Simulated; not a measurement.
# CsLiMoO4 (F-43m): from the cell to its phonons, part 2 of 2

Wanted: phonon frequencies of CsLiMoO4 (F-43m) and what follows from them.

DFT PBEsol, scalar-relativistic, plane waves, PAW; PAW set soft_1.

So far: The starting structure; Bringing the structure to rest.

## (2) Bringing the structure to rest (continued)

Valence density in the ac plane of the conventional cell at fractional y = 0.250, with atoms of Cs and Mo within 0.2 Å of it. It is the smooth field of the valence electrons, not physical close to the nuclei.

Ten steps, logarithmic in the rise over the least value, from '_' (-0.1 e/Å³) to '@' (7.0 e/Å³), each cell a mean:
```
::::::--::::::::::::::::::::::::::::::::::::::::
::::------------------::::::::::::------::::::::
::----==============--::::::::--========--::::::
::--====++**##**++==--::::::--==++****++++--::::
::----++##@@@@%%**==--::::::--++**++++**++==--::
::----++%%@@@@@@##==--::::::==++**--__++**==--::
::----++%%@@@@@@**==--::::::--++**==--++**==--::
::--====**%%%%##++==--::::::--==********++==::::
::--======++++++====----::::::--==++++++==--::::
::----====------==----::::::::::----==----::::::
::::----------------::::::::::::::::::::::::::::
::::::::::::::::::::::::::::::::::::::::::::::::
::::::::::::::::::::::::::::::--::::::::::::::::
::::::::::------::::::::::::------------------::
::::::--========--::::::::----==============--::
::::--==++****++++--::::::--====++**##**++==--::
::::--++**++++**++==--::::----++##@@@@%%**==--::
::::==++**--__++**==--::::----++%%@@@@@@##==--::
::::--++**==--++**==--::::----++%%@@@@@@**==--::
::::--==********++==::::::--====**%%%%##++==--::
::::::--==++++++==--::::::--======++++++====----
::::::::----==----::::::::----====------==----::
::::::::::::::::::::::::::::----------------::::
::::::::::::::::::::::::::::::::::::::::::::::::
```
Columns run along a (8.4 Å), rows up along c (8.4 Å), edges of the conventional cell, whose origin can differ from the input's. Atoms in or near the plane, at fractional coordinates: Cs at (0.25, 0.25), Cs at (0.75, 0.75), Mo at (0.75, 0.25), Mo at (0.25, 0.75).

Electrostatic potential energy in the ac plane of the conventional cell at fractional y = 0.250, with atoms of Cs and Mo within 0.2 Å of it. With pseudopotentials it is smooth inside the atoms' cores, unlike the true potential.

Ten even steps from '_' (-52 eV) to '@' (9 eV), each cell a mean:
```
@@@@@@@@@@@@@@@@@@@@@@@@@@@@@@@@@@@@@@@@@@@@@@@@
@@@@@@@@@@@@@@@@@@@@@@@@@@@@@@@@@@@@@@@@@@@@@@@@
@@@@@@@@%%%%%%%%@@@@@@@@@@@@@@@@%%####%%%%@@@@@@
@@@@@@%%**==--++##@@@@@@@@@@@@%%**++++++##%%@@@@
@@@@@@##::____..++%%@@@@@@@@%%**++++++++++%%@@@@
@@@@%%**..______--%%@@@@@@@@%%**++++++++++##@@@@
@@@@%%**..______==%%@@@@@@@@%%**++++++++++##@@@@
@@@@@@##==....::**%%@@@@@@@@@@##++++++++**%%@@@@
@@@@@@%%##****##%%@@@@@@@@@@@@%%##******%%@@@@@@
@@@@@@@@@@%%%%@@@@@@@@@@@@@@@@@@@@%%%%%%@@@@@@@@
@@@@@@@@@@@@@@@@@@@@@@@@@@@@@@@@@@@@@@@@@@@@@@@@
@@@@@@@@@@@@@@@@@@@@@@@@@@@@@@@@@@@@@@@@@@@@@@@@
@@@@@@@@@@@@@@@@@@@@@@@@@@@@@@@@@@@@@@@@@@@@@@@@
@@@@@@@@@@@@@@@@@@@@@@@@@@@@@@@@@@@@@@@@@@@@@@@@
@@@@@@@@%%####%%%%@@@@@@@@@@@@@@%%%%%%%%@@@@@@@@
@@@@@@%%**++++++##%%@@@@@@@@@@%%**==--++##@@@@@@
@@@@%%**++++++++++%%@@@@@@@@@@##::____..++%%@@@@
@@@@%%**++++++++++##@@@@@@@@%%**..______--%%@@@@
@@@@%%**++++++++++##@@@@@@@@%%**..______==%%@@@@
@@@@@@##++++++++**%%@@@@@@@@@@##==....::**%%@@@@
@@@@@@%%##******%%@@@@@@@@@@@@%%##****##%%@@@@@@
@@@@@@@@@@%%%%%%@@@@@@@@@@@@@@@@@@%%%%@@@@@@@@@@
@@@@@@@@@@@@@@@@@@@@@@@@@@@@@@@@@@@@@@@@@@@@@@@@
@@@@@@@@@@@@@@@@@@@@@@@@@@@@@@@@@@@@@@@@@@@@@@@@
```
Columns run along a (8.4 Å; values clipped at the 3rd and 97th percentile), rows up along c (8.4 Å), edges of the conventional cell, whose origin can differ from the input's. Atoms in or near the plane, at fractional coordinates: Cs at (0.25, 0.25), Cs at (0.75, 0.75), Mo at (0.75, 0.25), Mo at (0.25, 0.75).

In this step the volume went from 21.11 to 21.19 Å³/atom.

## (3) Tight relaxation

Phonons need a cell at rest on their own settings, so the relaxation is repeated with tight tolerances on forces and stress on the k mesh and occupations of the first response run.

input.yaml reads:

```yaml
crystal:
  lattice:
    - [0.0, 4.2014345382, 4.2014345382]
    - [4.2014345382, 0.0, 4.2014345382]
    - [4.2014345382, 4.2014345382, 0.0]
  atoms:
    - { symbol: Cs, position: [0.75, 0.75, 0.75] }
    - { symbol: Li, position: [0.5, 0.5, 0.5] }
    - { symbol: Mo, position: [0.25, 0.25, 0.25] }
    - { symbol: O, position: [0.8863610495, 0.3712129835, 0.3712129835] }
    - { symbol: O, position: [0.3712129835, 0.3712129835, 0.8863610495] }
    - { symbol: O, position: [0.3712129835, 0.8863610495, 0.3712129835] }
    - { symbol: O, position: [0.3712129835, 0.3712129835, 0.3712129835] }
kpoints:
  mp_grid: { grid: [4, 4, 4] }
hamiltonian:
  xc: pbesol
  pseudopotentials: { kind: paw, paw: { folder: soft_1 }, xc_functional: pbe }
scf:
  occupations: { method: fixed }
output:
  forces: true
  stress: true
  eigenvalues: true
relax:
  adjacent_minimum: "off"
  f_tol: 0.001
  max_steps: 60
  cell: { stress_tol: 0.01 }
```

The run is started by

```
dft run input.yaml --threads 4 --pin off --max-ram 8192MiB --backend cpu --events-out ev --progress --plain --runs-dir out
```

Numbers of over 12 decimals in the logs are rounded to 6 here.

Output:

```text
[...]
Crystal: 7 atoms, lattice volume = 148.328 Å³
Basis set: ecut = 420 eV, 2891 PW (Γ), exchange–correlation on 80×80×80 points (8 copies of the dense FFT grid, shifted against one another)
Bands: 32, of which v1, the nominal top of the filled ones, is band 25 counted from 1 (24 counted from 0)
Symmetry: 24 space group operations
[...]
k-points: 8 of 64 (time reversal used)
[...]
- [0, 4.202354, 4.202354]
    - [4.202354, 0, 4.202354]
    - [4.202354, 4.202354, 0]
  atoms:
    - { symbol: Cs, position: [0.750000, 0.750000, 0.750000] }
    - { symbol: Li, position: [0.5, 0.5, 0.5] }
    - { symbol: Mo, position: [0.25, 0.25, 0.25] }
    - { symbol: O, position: [0.886443, 0.371186, 0.371186] }
    - { symbol: O, position: [0.371186, 0.371186, 0.886443] }
    - { symbol: O, position: [0.371186, 0.886443, 0.371186] }
    - { symbol: O, position: [0.371186, 0.371186, 0.371186] }
[key lines of the parts left out:]
SCF converged after 6 iterations
Free energy (F): -12934.904041 eV
Fermi energy:    1.946148 eV
P = ⅓ Tr σ = 0.0025 GPa (0.025 kbar)
```

Elapsed: 18 s, on 4 threads of Intel Xeon at 2.50GHz (Skylake/Cascade Lake), shared host; peak memory 0.49 GiB.

Little changed from the start: no atom moved by 0.005 Å and no cell edge by 0.1 %.

Numbers from this step:

| Quantity | Value |
| --- | --- |
| pressure | 0.002547 GPa |
| volume per atom | 21.20 Å³ |

The largest force component left is 0.055 meV/Å and the pressure is 0.003 GPa, within the tolerances set. The cell now holds 21.20 Å³/atom.

## (4) Modes at Γ

The zone centre is the only wavevector solved here; it holds the modes that light can see, as far as symmetry allows. The response to a homogeneous field gives the Born charges and the dielectric tensor.

input.yaml, the sections that differ from step 3:

```yaml
crystal:
  lattice:
    - [0.0, 4.2023535921, 4.2023535921]
    - [4.2023535921, 0.0, 4.2023535921]
    - [4.2023535921, 4.2023535921, 0.0]
  atoms:
    - { symbol: Cs, position: [0.75, 0.75, 0.75] }
    - { symbol: Li, position: [0.5, 0.5, 0.5] }
    - { symbol: Mo, position: [0.25, 0.25, 0.25] }
    - { symbol: O, position: [0.8864429071, 0.3711856976, 0.3711856976] }
    - { symbol: O, position: [0.3711856976, 0.3711856976, 0.8864429071] }
    - { symbol: O, position: [0.3711856976, 0.8864429071, 0.3711856976] }
    - { symbol: O, position: [0.3711856976, 0.3711856976, 0.3711856976] }
output:
  eigenvalues: true
phonons:
  method: dfpt
  dielectric: true
  rigid_motions: translations
# kpoints, hamiltonian, scf: as in step 3
# relax: removed
```

Output:

```text
[...]
Crystal: 7 atoms, lattice volume = 148.425 Å³
Basis set: ecut = 420 eV, 2891 PW (Γ), exchange–correlation on 80×80×80 points (8 copies of the dense FFT grid, shifted against one another)
Bands: 32, of which v1, the nominal top of the filled ones, is band 25 counted from 1 (24 counted from 0)
Symmetry: 24 space group operations
k-points: 24 of 64 (irreducible under 2 space group operations, time reversal used)
[...]
SCF iter   1: F=—  HF=-12938.138107 eV  |F-HF|=—  |Δ(HF+E_count)|=         —  Δρ=7.37e-2  dr2=1.48e1  ethr=3.10e-3  ⟨swp⟩=4.2  Hψ=2801  notcnv=0  defer=98
[...]
SCF iter  12: F=-12934.904041 eV  HF=-12934.904041 eV  |F-HF|=5.46e-12  |Δ(HF+E_count)|=  2.80e-10  Δρ=5.94e-8  dr2=4.16e-12  ethr=1.00e-12  ⟨swp⟩=13.9  Hψ=4867  notcnv=0
SCF 1 converged in 12 iterations: F = -12934.904041 eV  dr2 = 4.16e-12
[...]
NSCF: frozen V_eff on 1 k-points
DFPT response loops at Γ: preconditioner auto → none (the input reference at scf.mixing.eps_inf says where Resta's filter doesn't serve); β = 0.50; Broyden in place of MSR1
SCF converged after 12 iterations
Free energy (F): -12934.904041 eV
[...]
Internal energy: -12934.904041 eV  (E = F + TS)
E sigma→0 (E₀):  -12934.904041 eV
Fermi energy:    1.946147 eV
[...]
--- Band table (eV; the first three rows and the last of 24) ---
  k-point 0: bands = [... 21 lower, 0.6887, 1.9413, 1.9413, 1.9413, 6.5896, 6.5896, 6.6319, 8.7350, ... 3 higher]
  k-point 1: bands = [... 21 lower, 0.8939, 1.7624, 1.7624, 1.9437, 6.6738, 6.6738, 7.2809, 8.3476, ... 3 higher]
  k-point 2: bands = [... 21 lower, 1.1176, 1.4729, 1.4729, 1.9461, 6.7663, 6.7663, 7.8351, 8.5466, ... 3 higher]
  k-point 23: bands = [... 21 lower, 1.1176, 1.4729, 1.4729, 1.9461, 6.7663, 6.7663, 7.8351, 8.5466, ... 3 higher]
--- Phonons (Γ-DFPT): 4 representative perturbations + reference, on 24 of 64 k-points (Σ response iterations 16) ---
  k mesh reduced under 2 symmetry operations, with k and −k counted as one. Each operation leaves every solved perturbation unchanged. A smaller set is not considered because the run solves the response to a homogeneous field
  ASR residual: 5.035e-5 → 0.000e0 eV/Å²; symmetrization residual: 1.320e-6 eV/Å²
  ASR residual per site (eV/Å²): 3.89e-5 3.49e-5 3.78e-5 5.03e-5 5.03e-5 5.03e-5 5.03e-5
  Γ frequencies (cm⁻¹): -79.47 -79.47 -79.47 0.00 0.00 0.00 33.91 33.91 33.91 295.26 295.26 323.76 323.76 323.76 469.87 469.87 469.87 860.17 860.17 860.17 946.93
  ε∞ (high-frequency dielectric tensor):
        2.573189     0.000000     0.000000
       -0.000000     2.573189     0.000000
        0.000000     0.000000     2.573189
  softest optical mode at Γ: -79.47 cm⁻¹; the repairs (sum rule, projections) moved no ω² at Γ by more than (1.57 cm⁻¹)²
  Born effective charges Z* (e; rows j = field, columns β = displacement):
    site 0:
         1.32880    0.00000   -0.00000
        -0.00000    1.32880    0.00000
        -0.00000    0.00000    1.32880
    site 1:
         1.37008    0.00000   -0.00000
        -0.00000    1.37008    0.00000
        -0.00000    0.00000    1.37008
    site 2:
         3.23902    0.00000   -0.00000
        -0.00000    3.23902    0.00000
        -0.00000   -0.00000    3.23902
    site 3:
        -1.48448    0.73478    0.73478
         0.73478   -1.48448   -0.73478
         0.73478   -0.73478   -1.48448
    site 4:
        -1.48448   -0.73478    0.73478
        -0.73478   -1.48448    0.73478
         0.73478    0.73478   -1.48448
    site 5:
        -1.48448    0.73478   -0.73478
         0.73478   -1.48448    0.73478
        -0.73478    0.73478   -1.48448
    site 6:
        -1.48448   -0.73478   -0.73478
        -0.73478   -1.48448   -0.73478
        -0.73478   -0.73478   -1.48448
  Z* charge neutrality: 4.495e-6 e pre-enforcement
  k-mesh period / interband length: 23.8 Å / 1.01 Å = 23.55 at k = (0.0000, -0.5000, -0.5000), direct gap 4.815 eV — 14 or more, which is no proof of convergence
  optical modes at Γ without the LO–TO term, one row a degenerate level:
      ω (cm⁻¹)  modes    IR ((D/Å)²/amu)
        -79.47      3             0.0000
         33.91      3             2.1054
        295.26      2             0.0000
        323.76      3             4.4882
        469.87      3            15.3322
        860.17      3            62.0999
        946.93      1             0.0000
  optical modes at Γ + LO–TO along q̂ = [1.0000, 0.0000, 0.0000]:
      ω (cm⁻¹)  modes    IR ((D/Å)²/amu)
        -79.47      3             0.0000
         33.91      2             1.4036
         63.30      1             0.3718
        295.26      2             0.0000
        323.76      2             2.9921
        332.80      1             0.7459
        469.87      2            10.2214
        495.39      1             3.7329
        860.17      2            41.3999
[...]
optical modes at Γ + LO–TO along q̂ = [0.0000, 1.0000, 0.0000]:
      ω (cm⁻¹)  modes    IR ((D/Å)²/amu)
[...]
946.93      1             0.0000
  optical modes at Γ + LO–TO along q̂ = [0.0000, 0.0000, 1.0000]:
      ω (cm⁻¹)  modes    IR ((D/Å)²/amu)
        -79.47      3             0.0000
         33.91      2             1.4036
         63.30      1             0.3718
        295.26      2             0.0000
        323.76      2             2.9921
        332.80      1             0.7459
        469.87      2            10.2214
        495.39      1             3.7329
        860.17      2            41.3999
        928.91      1            23.1580
        946.93      1             0.0000
```

Elapsed: 68 s, on 4 threads; peak memory 0.93 GiB.

Numbers from this step:

```
sum-rule residual before enforcement                    : 5.03e-5 eV/Å²
miss of the charge sum rule                             : 4.49e-6 e
point group                                             : -43m
highest optical mode at the zone centre (no LO-TO term) : 946.9 cm⁻¹
lowest optical zone-centre mode                         : -79.47 cm⁻¹
mean high-frequency dielectric constant                 : 2.573
largest Born charge (third of the trace)                : 3.239 e
top of the zone-centre spectrum with the field          : 946.9 cm⁻¹
```

Without the LO-TO term. Patterns of degenerate modes are one choice out of their space. The modes at Γ (shares of kinetic energy by element, %) (negative means imaginary):

```tsv
mode	frequency (cm⁻¹)	symmetry	Cs %	Li %	Mo %	O %
1	-79.5	T1	0	0	0	100
2	-79.5	T1	0	0	0	100
3	-79.5	T1	0	0	0	100
4	0.0	acoustic	44	2	32	21
5	0.0	acoustic	44	2	32	21
6	0.0	acoustic	44	2	32	21
7	33.9	T2	56	1	24	19
8	33.9	T2	56	1	24	19
9	33.9	T2	56	1	24	19
10	295.3	E	0	0	0	100
11	295.3	E	0	0	0	100
12	323.8	T2	0	2	20	78
13	323.8	T2	0	2	20	78
14	323.8	T2	0	2	20	78
15	469.9	T2	0	94	5	0
16	469.9	T2	0	94	5	0
17	469.9	T2	0	94	5	0
18	860.2	T2	0	0	19	81
19	860.2	T2	0	0	19	81
20	860.2	T2	0	0	19	81
21	946.9	A1	0	0	0	100
```

Displacements in mode 1 (-79.5 cm⁻¹), the largest set to 1:
```
Cs1  0.00  0.00  0.00
Li2  0.00  0.00  0.00
Mo3  0.00  0.00  0.00
O4  -0.69  0.31 -1.00
O5   0.16 -0.31 -0.15
O6  -0.16  0.84  1.00
O7   0.69 -0.84  0.15
```

Displacements in mode 17 (469.9 cm⁻¹), the largest set to 1:
```
Cs1  0.00  0.00  0.00
Li2  0.01  0.16  1.00
Mo3  0.00 -0.01 -0.06
O4   0.01 -0.01 -0.01
O5   0.01  0.01 -0.01
O6  -0.01  0.01 -0.01
O7  -0.01 -0.01 -0.01
```

Optical modes at the zone centre, without and with the macroscopic field of the longitudinal modes; each column is sorted by frequency, so a row need not hold one and the same mode. Modes with and without the field, by row:

```tsv
rank among optical modes	no field (cm⁻¹)	q along (1, 0, 0) (cm⁻¹)
1	-79.5	-79.5
2	-79.5	-79.5
3	-79.5	-79.5
4	33.9	33.9
5	33.9	33.9
6	33.9	63.3
7	295.3	295.3
8	295.3	295.3
9	323.8	323.8
10	323.8	323.8
11	323.8	332.8
12	469.9	469.9
13	469.9	469.9
14	469.9	495.4
15	860.2	860.2
16	860.2	860.2
17	860.2	928.9
18	946.9	946.9
```

Born charge (rows field, columns displacement) (e), principal values of the symmetric part by kind of site:

```tsv
atom	atoms with these values	low	middle	high	mean
Cs1	1	1.33	1.33	1.33	1.33
Li2	1	1.37	1.37	1.37	1.37
Mo3	1	3.24	3.24	3.24	3.24
O4	4	-2.95	-0.75	-0.75	-1.48
```

In full for Mo3:

```
3.24 0.00 0.00
0.00 3.24 0.00
0.00 0.00 3.24
```

High-frequency dielectric tensor:

```
2.57 0.00 0.00
0.00 2.57 0.00
0.00 0.00 2.57
```

Transverse modes; imaginary modes are left out. Infrared lines, with heights relative to the strongest:

```tsv
position (cm⁻¹)	label	relative intensity
34	T2	3.4
295	E	0.0
324	T2	7.2
470	T2	25
860	T2	100
947	A1	0.0
```

Before it was imposed, the acoustic sum rule was missed by 5.0e-5 eV/Å² and the charge sum rule by 4.5e-6 e. Small misses are needed for a sound result but don't prove that mesh and cutoff are converged. The lowest optical mode is imaginary, 79.5i cm⁻¹, so the energy falls along it.

## (5) Summary of results

```
space group after relaxation (within 0.01 Å)            : F-43m
volume per atom                                         : 21.2 Å³
gap on the k-mesh                                       : 4.46 eV
highest optical mode at the zone centre (no LO-TO term) : 947 cm⁻¹
top of the zone-centre spectrum with the field          : 947 cm⁻¹
lowest optical zone-centre mode                         : -79.5 cm⁻¹
mean high-frequency dielectric constant                 : 2.57
largest Born charge (third of the trace)                : 3.24 e
imaginary modes at Γ (the only wavevector solved)       : yes
```

What this shows: A zone-centre mode is imaginary (79.5i cm⁻¹), so this structure is not a minimum of the energy. Without the field, the optical modes at Γ span -79 to 947 cm⁻¹ (negative means imaginary). No dispersion was computed. The highest mode in this list at Γ, 946.9 cm⁻¹, is mostly motion of O (100 % of the kinetic energy). The macroscopic field leaves the top of the zone-centre spectrum where it is. Among the real modes, the strongest infrared line is at 860 cm⁻¹. Spin-orbit coupling is left out, which can matter for the heavy elements here. The PAW files were made for PBE and serve the other functionals too. These are harmonic frequencies at zero temperature: anharmonic shifts, linewidths and thermal expansion are left out.

[Logs are printed without paths, hosts, clocks, repeated set-up lines and the standing remarks that a program may print on its own settings, such as how far it seeks lower states.]

[Hosts, paths, dates, database ids (printed as entryN), source tags and the programs' standing remarks are cut or masked in the printed files.]
